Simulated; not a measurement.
# The substitutional impurity Ni_Si in SiO2 (P3_121) at charge −2, part 2 of 2

How does the lattice of SiO2 (P3_121) respond to Ni_Si at charge −2, and which states lie at the filling edge? The model is a cell of 72 host atoms with 1 Si taken out and 1 Ni put in.

Plane-wave PAW DFT, r2SCAN; relaxation and single points of a defect supercell at fixed charge in a uniform background.

So far: The structure; Relaxing the atoms, r2SCAN.

## 3. Single point on the relaxed structure

Level of this step: plane-wave PAW DFT, r2SCAN; single point of a charged defect supercell on the structure relaxed with r2SCAN; PAW set soft_1.

Defect states can disperse in a cell of this size, so the energy is taken again at a 2×2×2 shifted mesh, on the relaxed structure. This run also reports how far each state near the gap is spread, and the spin density at the nuclei.

The sampling is now a 2×2×2 shifted mesh.

Contents of qm2_M2.point/input.yaml:

```yaml
crystal:
  checkpoint: "../qm2_M2.relax.run"
  host: checkpoint
total_charge: -2
basis:
  ecutwfc: 500
  xc_grid: 2
hamiltonian:
  xc: r2scan
  pseudopotentials: { kind: paw, paw: { folder: soft_1 } }
kpoints:
  mp_grid: { grid: [2, 2, 2], shift: [0.5, 0.5, 0.5] }
magnetization:
  spin_polarized: true
  initial_magnetization: 2
  spin_locking: { lock_magnetization: hard }
scf:
  occupations: { method: fermi_dirac, width: 0.01 }
  max_iter: 80
output:
  forces: true
  eigenvalues: true
  charged_corrections:
    epsilon: [2.49, 2.49, 2.52]
    static_epsilon: [4.64, 4.64, 4.86]
    defect_position: [0.265514, 0.265514, 0.5]
  eigenstates: { localisation: true }
  populations: true
  efg: {}
checkpoint:
  read: "../qm2_M2.relax.run"
  write: "../qm2_M2.point.run"
  compress: false
  write_wavefunctions: false
  write_every: 100000
```

On the command line:

```sh
$ dft run input.yaml --threads 4 --pin off --max-ram 15073MiB --backend cpu --events-out ev --progress --plain --runs-dir out
```

Numbers of over 12 decimals in the logs are rounded to 6 here.

Log:

```text
[...]
crystal.checkpoint: the structure is that of <dir>, a `relax` run, at its step 13: its result, under r2scan at a charge of -2 e; 72 atoms read, 1 with a starting moment; crystal.structure_sha256 for this input is
[...]
Crystal: 72 atoms, lattice volume = 908.797 Å³
Basis set: ecut = 500 eV, 23025 PW (Γ), exchange–correlation on 144×144×160 points (8 copies of the dense FFT grid, shifted against one another)
Bands: 273, of which v1, the nominal top of the filled ones, is band 200 counted from 1 (199 counted from 0)
Symmetry: 1 space group operations
[...]
k-points: 4 of 8 (time reversal used)
[...]
Stability of the state it starts from, as read at its close in the collinear treatment: not read, because the mixer in use, unlike msr1, does not test its closes by its own steps (another_mixer); its run was given moments
Starting moments: Σ|m| = 2 μB on 1 of 72 sites; this step starts from the density that it was given
[...]
SCF iter   5: F=-47910.572271 eV  HF=-47910.572271 eV  |F-HF|=1.60e-8  |Δ(HF+E_count)|=   4.90e-8  Δρ=1.31e-6 (↑1.23e-6 ↓1.31e-6)  dr2=4.85e-8  dr2_τ=4.01e-10  dr2_m=2.14e-10  M=2.000 μB ∫|m|=2.070 μB  ethr=2.50e-11  ⟨swp⟩=8.8  Hψ=8235  notcnv=0
SCF 1 converged in 5 iterations: F = -47910.572271 eV  dr2 = 4.85e-8
[...]
this state was not tested for a lower state beside it, because the mixer in use, unlike msr1, does not test its closes by its own steps (another_mixer; see scf.mixing.algorithm and scf.lower_state_search)
SCF converged after 5 iterations
Magnetization: 2.0000 μB (201.0000 up, 199.0000 down)
Absolute magnetization: 2.0653 μB (∫|ρ↑−ρ↓|, with the PAW one-centre terms)
[...]
Per-site moments (μB) at R_I (Å): [(3.97189061044654e-7, 0.663918), (0.00164381, 0.644463), (-9.79254597876021e-6, 0.661563), [... 69 left out ...]
Free energy (F): -47910.572271 eV
[...]
Internal energy: -47910.572271 eV  (E = F + TS)
E sigma→0 (E₀):  -47910.572271 eV
Fermi energy:    6.951932 (↑ 7.034696, ↓ 6.951932) eV
[...]
--- Forces (eV/Å), atoms counted from 1 ---
  atom   1  Si     0.00180804     0.00325405     0.00608124
  atom   2  Si     0.00734117    -0.00498399     0.01168422
  [... 1 atom left out ...]
  atom   4  O      0.01111346     0.00356840     0.01725593
  [... 4 atoms left out ...]
  atom   9  O     -0.00096562    -0.00117953    -0.00313607
  atom  10  Ni    -0.00858831     0.00609955    -0.01603248
  [... 1 atom left out ...]
  atom  12  Si    -0.00716419    -0.01103921    -0.00347124
  [... 1 atom left out ...]
  atom  14  O     -0.00519163    -0.00594925     0.00532506
  [... 1 atom left out ...]
  atom  16  O     -0.00836527     0.00149990    -0.00325289
  [... 13 atoms left out ...]
  atom  30  Si     0.01124024    -0.01004693    -0.01827776
  [... 7 atoms left out ...]
  atom  38  Si    -0.00492577    -0.01092249    -0.00485709
  [... 6 atoms left out ...]
  atom  45  O      0.00299829     0.00131672    -0.00092021
  [... 27 atoms left out ...]
  max |Σ_I F_I| component: 1.89e-3 eV/Å
--- PAW observables at the nuclei: V_zz in 10²¹ V/m², potentials from the cell's mean, atoms counted from 1 ---
  [... 2 lines on atoms farther from the defect left out ...]
  atom   2  Si V_zz =    -4.646530   η = 0.0580   by run symmetry: allowed
            electrostatic potential = -1355.050264 V   contact ρ = 12846.175060 e/Å³   contact ρ_s (e/Å³): all electrons +0.128831, valence +0.127595
  [... 2 lines on atoms farther from the defect left out ...]
  atom   4  O  V_zz =    +4.890821   η = 0.6989   by run symmetry: allowed
[...]
atom   9  O  V_zz =    +5.244952   η = 0.5911   by run symmetry: allowed
[...]
atom  10  Ni V_zz =    +6.316834   η = 0.7829   by run symmetry: allowed
[...]
atom  12  Si V_zz =    -4.859326   η = 0.1323   by run symmetry: allowed
[...]
atom  14  O  V_zz =    +4.175051   η = 0.7391   by run symmetry: allowed
[...]
atom  16  O  V_zz =    +5.562062   η = 0.6651   by run symmetry: allowed
[...]
atom  30  Si V_zz =    -4.253227   η = 0.2019   by run symmetry: allowed
[...]
atom  38  Si V_zz =    -4.553090   η = 0.2599   by run symmetry: allowed
[...]
atom  45  O  V_zz =    +9.141285   η = 0.1747   by run symmetry: allowed
[...]
F Makov-Payne    = n/a  (the rows are of the electrons' constant alone; dft place-levels tells what screens the charge)
[...]
--- Band table (eV; the first three rows and the last of 8) ---
[...]
[... further k-points left out ...]
--- Löwdin populations: 72 sites ---
  site symbol       q [e]    m [muB]
     0     Si      2.2094    -0.0000
     1     Si      2.2884     0.0031
  [... 1 atom left out ...]
     3      O      6.9197     0.0472
  [... 4 atoms left out ...]
     8      O      6.9096     0.0865
     9     Ni     16.6781     1.6886
  [... 1 atom left out ...]
    11     Si      2.2738     0.0031
  [... 1 atom left out ...]
    13      O      6.9353     0.0500
  [... 1 atom left out ...]
    15      O      6.9104     0.0880
  [... 13 atoms left out ...]
    29     Si      2.2802    -0.0003
  [... 7 atoms left out ...]
    37     Si      2.2771     0.0029
  [... 6 atoms left out ...]
    44      O      6.8043     0.0006
  [... 27 atoms left out ...]
  spilling = 0.013229 (of n_electrons = 400.000000)
```

Wall time 3.7 min (4 threads of Arm Neoverse V1, shared host); peak memory 6.3 GiB.

Reading the cycles: dr2 is the Hartree energy of the density residual (eV), the measure of convergence; HF is the Harris–Foulkes estimate of the energy, which meets the free energy F at convergence.

Under r2SCAN at a 2×2×2 shifted mesh the largest force component on this structure is 0.02 eV/Å.

From eigenstates.tsv, first k-point; energies on the run's zero. The participation number counts the atoms that a state is spread over, of 72; bands count from 0.

```tsv
spin	band	energy (eV)	occupation	participation	largest share on	share
down	193	2.957	1.00	3.8	O14	0.48
down	194	3.056	1.00	4.1	O9	0.44
down	195	3.369	1.00	4.5	O16	0.37
down	196	5.044	1.00	1.6	Ni10	0.79
down	197	5.245	1.00	1.7	Ni10	0.76
down	198	5.831	1.00	1.8	Ni10	0.75
down	199	8.072	0.00	1.4	Ni10	0.83
down	200	8.206	0.00	1.5	Ni10	0.82
down	201	9.427	0.00	63.4	O61	0.03
down	202	10.136	0.00	49.9	O54	0.04
down	203	10.180	0.00	49.5	O18	0.04
up	195	3.287	1.00	4.3	O16	0.38
up	196	4.178	1.00	2.6	Ni10	0.59
up	197	4.347	1.00	2.7	Ni10	0.56
up	198	4.415	1.00	2.7	Ni10	0.58
up	199	4.625	1.00	2.6	Ni10	0.59
up	200	5.081	1.00	2.2	Ni10	0.65
up	201	9.415	0.00	64.0	O61	0.03
up	202	10.123	0.00	49.3	O54	0.04
up	203	10.170	0.00	49.5	O18	0.04
up	204	10.344	0.00	62.3	O50	0.03
up	205	10.843	0.00	51.6	O69	0.04
```

Under r2SCAN at the first k-point of a 2×2×2 shifted mesh, the highest filled state is spin down, spread over 2 of 72 atoms, and the lowest empty one, 2.24 eV above it, is spin down, spread over 1 of 72 atoms.

Valence electrons by atom (Löwdin), nearest atoms first, with the excess over far atoms of the same element, which can also hold differences between inequivalent host sites (the log counts sites from 0):

```tsv
atom	distance from the centre (Å)	electrons	excess
Ni10	0.22	16.678	-
O16	1.76	6.910	0.110
O4	1.87	6.920	0.119
O9	1.94	6.910	0.109
O14	2.09	6.935	0.135
Si12	2.95	2.274	0.061
Si2	3.01	2.288	0.076
Si38	3.13	2.277	0.065
```

The largest moments in the atoms' spheres: Ni10 1.62, O16 0.05, O9 0.05, O14 0.03, O4 0.03, O40 0.00 μB.

Contact couplings A = (2/3) μ0 ge μB gN μN ρs / (2S h), for each element's most abundant magnetic isotope:

```tsv
atom	isotope	distance from the centre (Å)	contact spin density (e/Å³)	A (MHz)
Ni10	61Ni	0.22	-1.44	42.7
O16	17O	1.76	0.560	-25.2
O9	17O	1.94	0.551	-24.7
O4	17O	1.87	0.407	-18.3
Si2	29Si	3.01	0.129	-8.5
O14	17O	2.09	0.153	-6.9
Si12	29Si	2.95	0.0528	-3.5
Si38	29Si	3.13	0.0418	-2.8
Si30	29Si	3.21	0.0342	-2.3
O33	17O	4.22	0.0436	-2.0
```

From the caveats of place-levels on the r2SCAN run of this state at a 2×2×2 shifted mesh, each cut to its opening words:

- charge −2 (2 μB): it parts from the run that its charge is read beside by 2 carriers, of which the mean alone is read, by its potential at epsilon [2.49, 2.49, 2.52], taken for [...]
- charge −2 (2 μB): its alignment with the host at atomic sites is doubtful: the mean over the far sites moves by -0.1103 eV from their farther parts to their nearer, more than [...]
- charge −2 (2 μB): its displacements don't fall off away from the defect: farther atoms stand 0.088 Å off the host's places
- charge −2 (2 μB): flagged: stability check not made

## 4. Results

| Item | Value |
| --- | --- |
| charge | −2 |
| total moment | 2.00 μB, locked in the input |
| energy gained in the first finished relaxation of this state as set up | 10.55 eV, from the randomly displaced start |
| largest displacement from the ideal sites | 0.53 Å |
| neighbours of Ni10 | O 1.90, O 1.91, O 1.92, O 1.93, Si 3.03, Si 3.09, Si 3.13, Si 3.13 Å |
| correction by place-levels, image charge and alignment (r2SCAN) | 1.48 eV |
| move of Ni10 off its site | 0.22 Å |
| highest filled state at the first k-point | spin down, spread over 2 of 72 atoms |
| lowest empty state at the first k-point | 2.24 eV above it, spin down, spread over 1 of 72 atoms |
| largest moment in an atom's sphere | 1.62 μB on Ni10 |
| largest contact hyperfine coupling | 43 MHz (61Ni, Ni10) |

In words: At charge −2 the cell relaxes by 10.55 eV from its start (a figure that depends in part on that start) in its first finished relaxation; after the last one (r2SCAN) atoms stand up to 0.53 Å from the ideal sites; at the first k-point the highest filled state is spread over 2 of 72 atoms and the lowest empty one lies 2.24 eV above it. place-levels (r2SCAN) holds charge −2 at 2 μB (lowest) and 0 μB (1.54 eV over the lowest), and puts (−1/−2) at 4.72 eV above the valence top, with a gap of 6.60 eV. The energy fell by 10.553 eV from the randomly displaced start; against the sites as typed, O14 ends farthest off, by 0.53 Å, once the mean shift is taken out. Against a neutral run at the same places, place-levels reads the difference in charge as narrow (1.33 Å where it is widest against the cell, wide from 1.48 Å); the carrier so read can be that of either run. What this leaves open: r2SCAN makes the gap too small and tends to spread out bound carriers.

[Logs are printed without paths, hosts, clocks, repeated set-up lines and the standing remarks that a program may print on its own settings, such as how far it seeks lower states.]

[Hosts, paths, dates, database ids (printed as entryN), source tags and the programs' standing remarks are cut or masked in the printed files.]

[A defect's name tells the site on which it was built; relaxed atoms can leave that site.]

[For some hosts the program warned that the k-mesh of the response run may be too coarse for force constants and the static dielectric constant; such warnings are not shown here.]
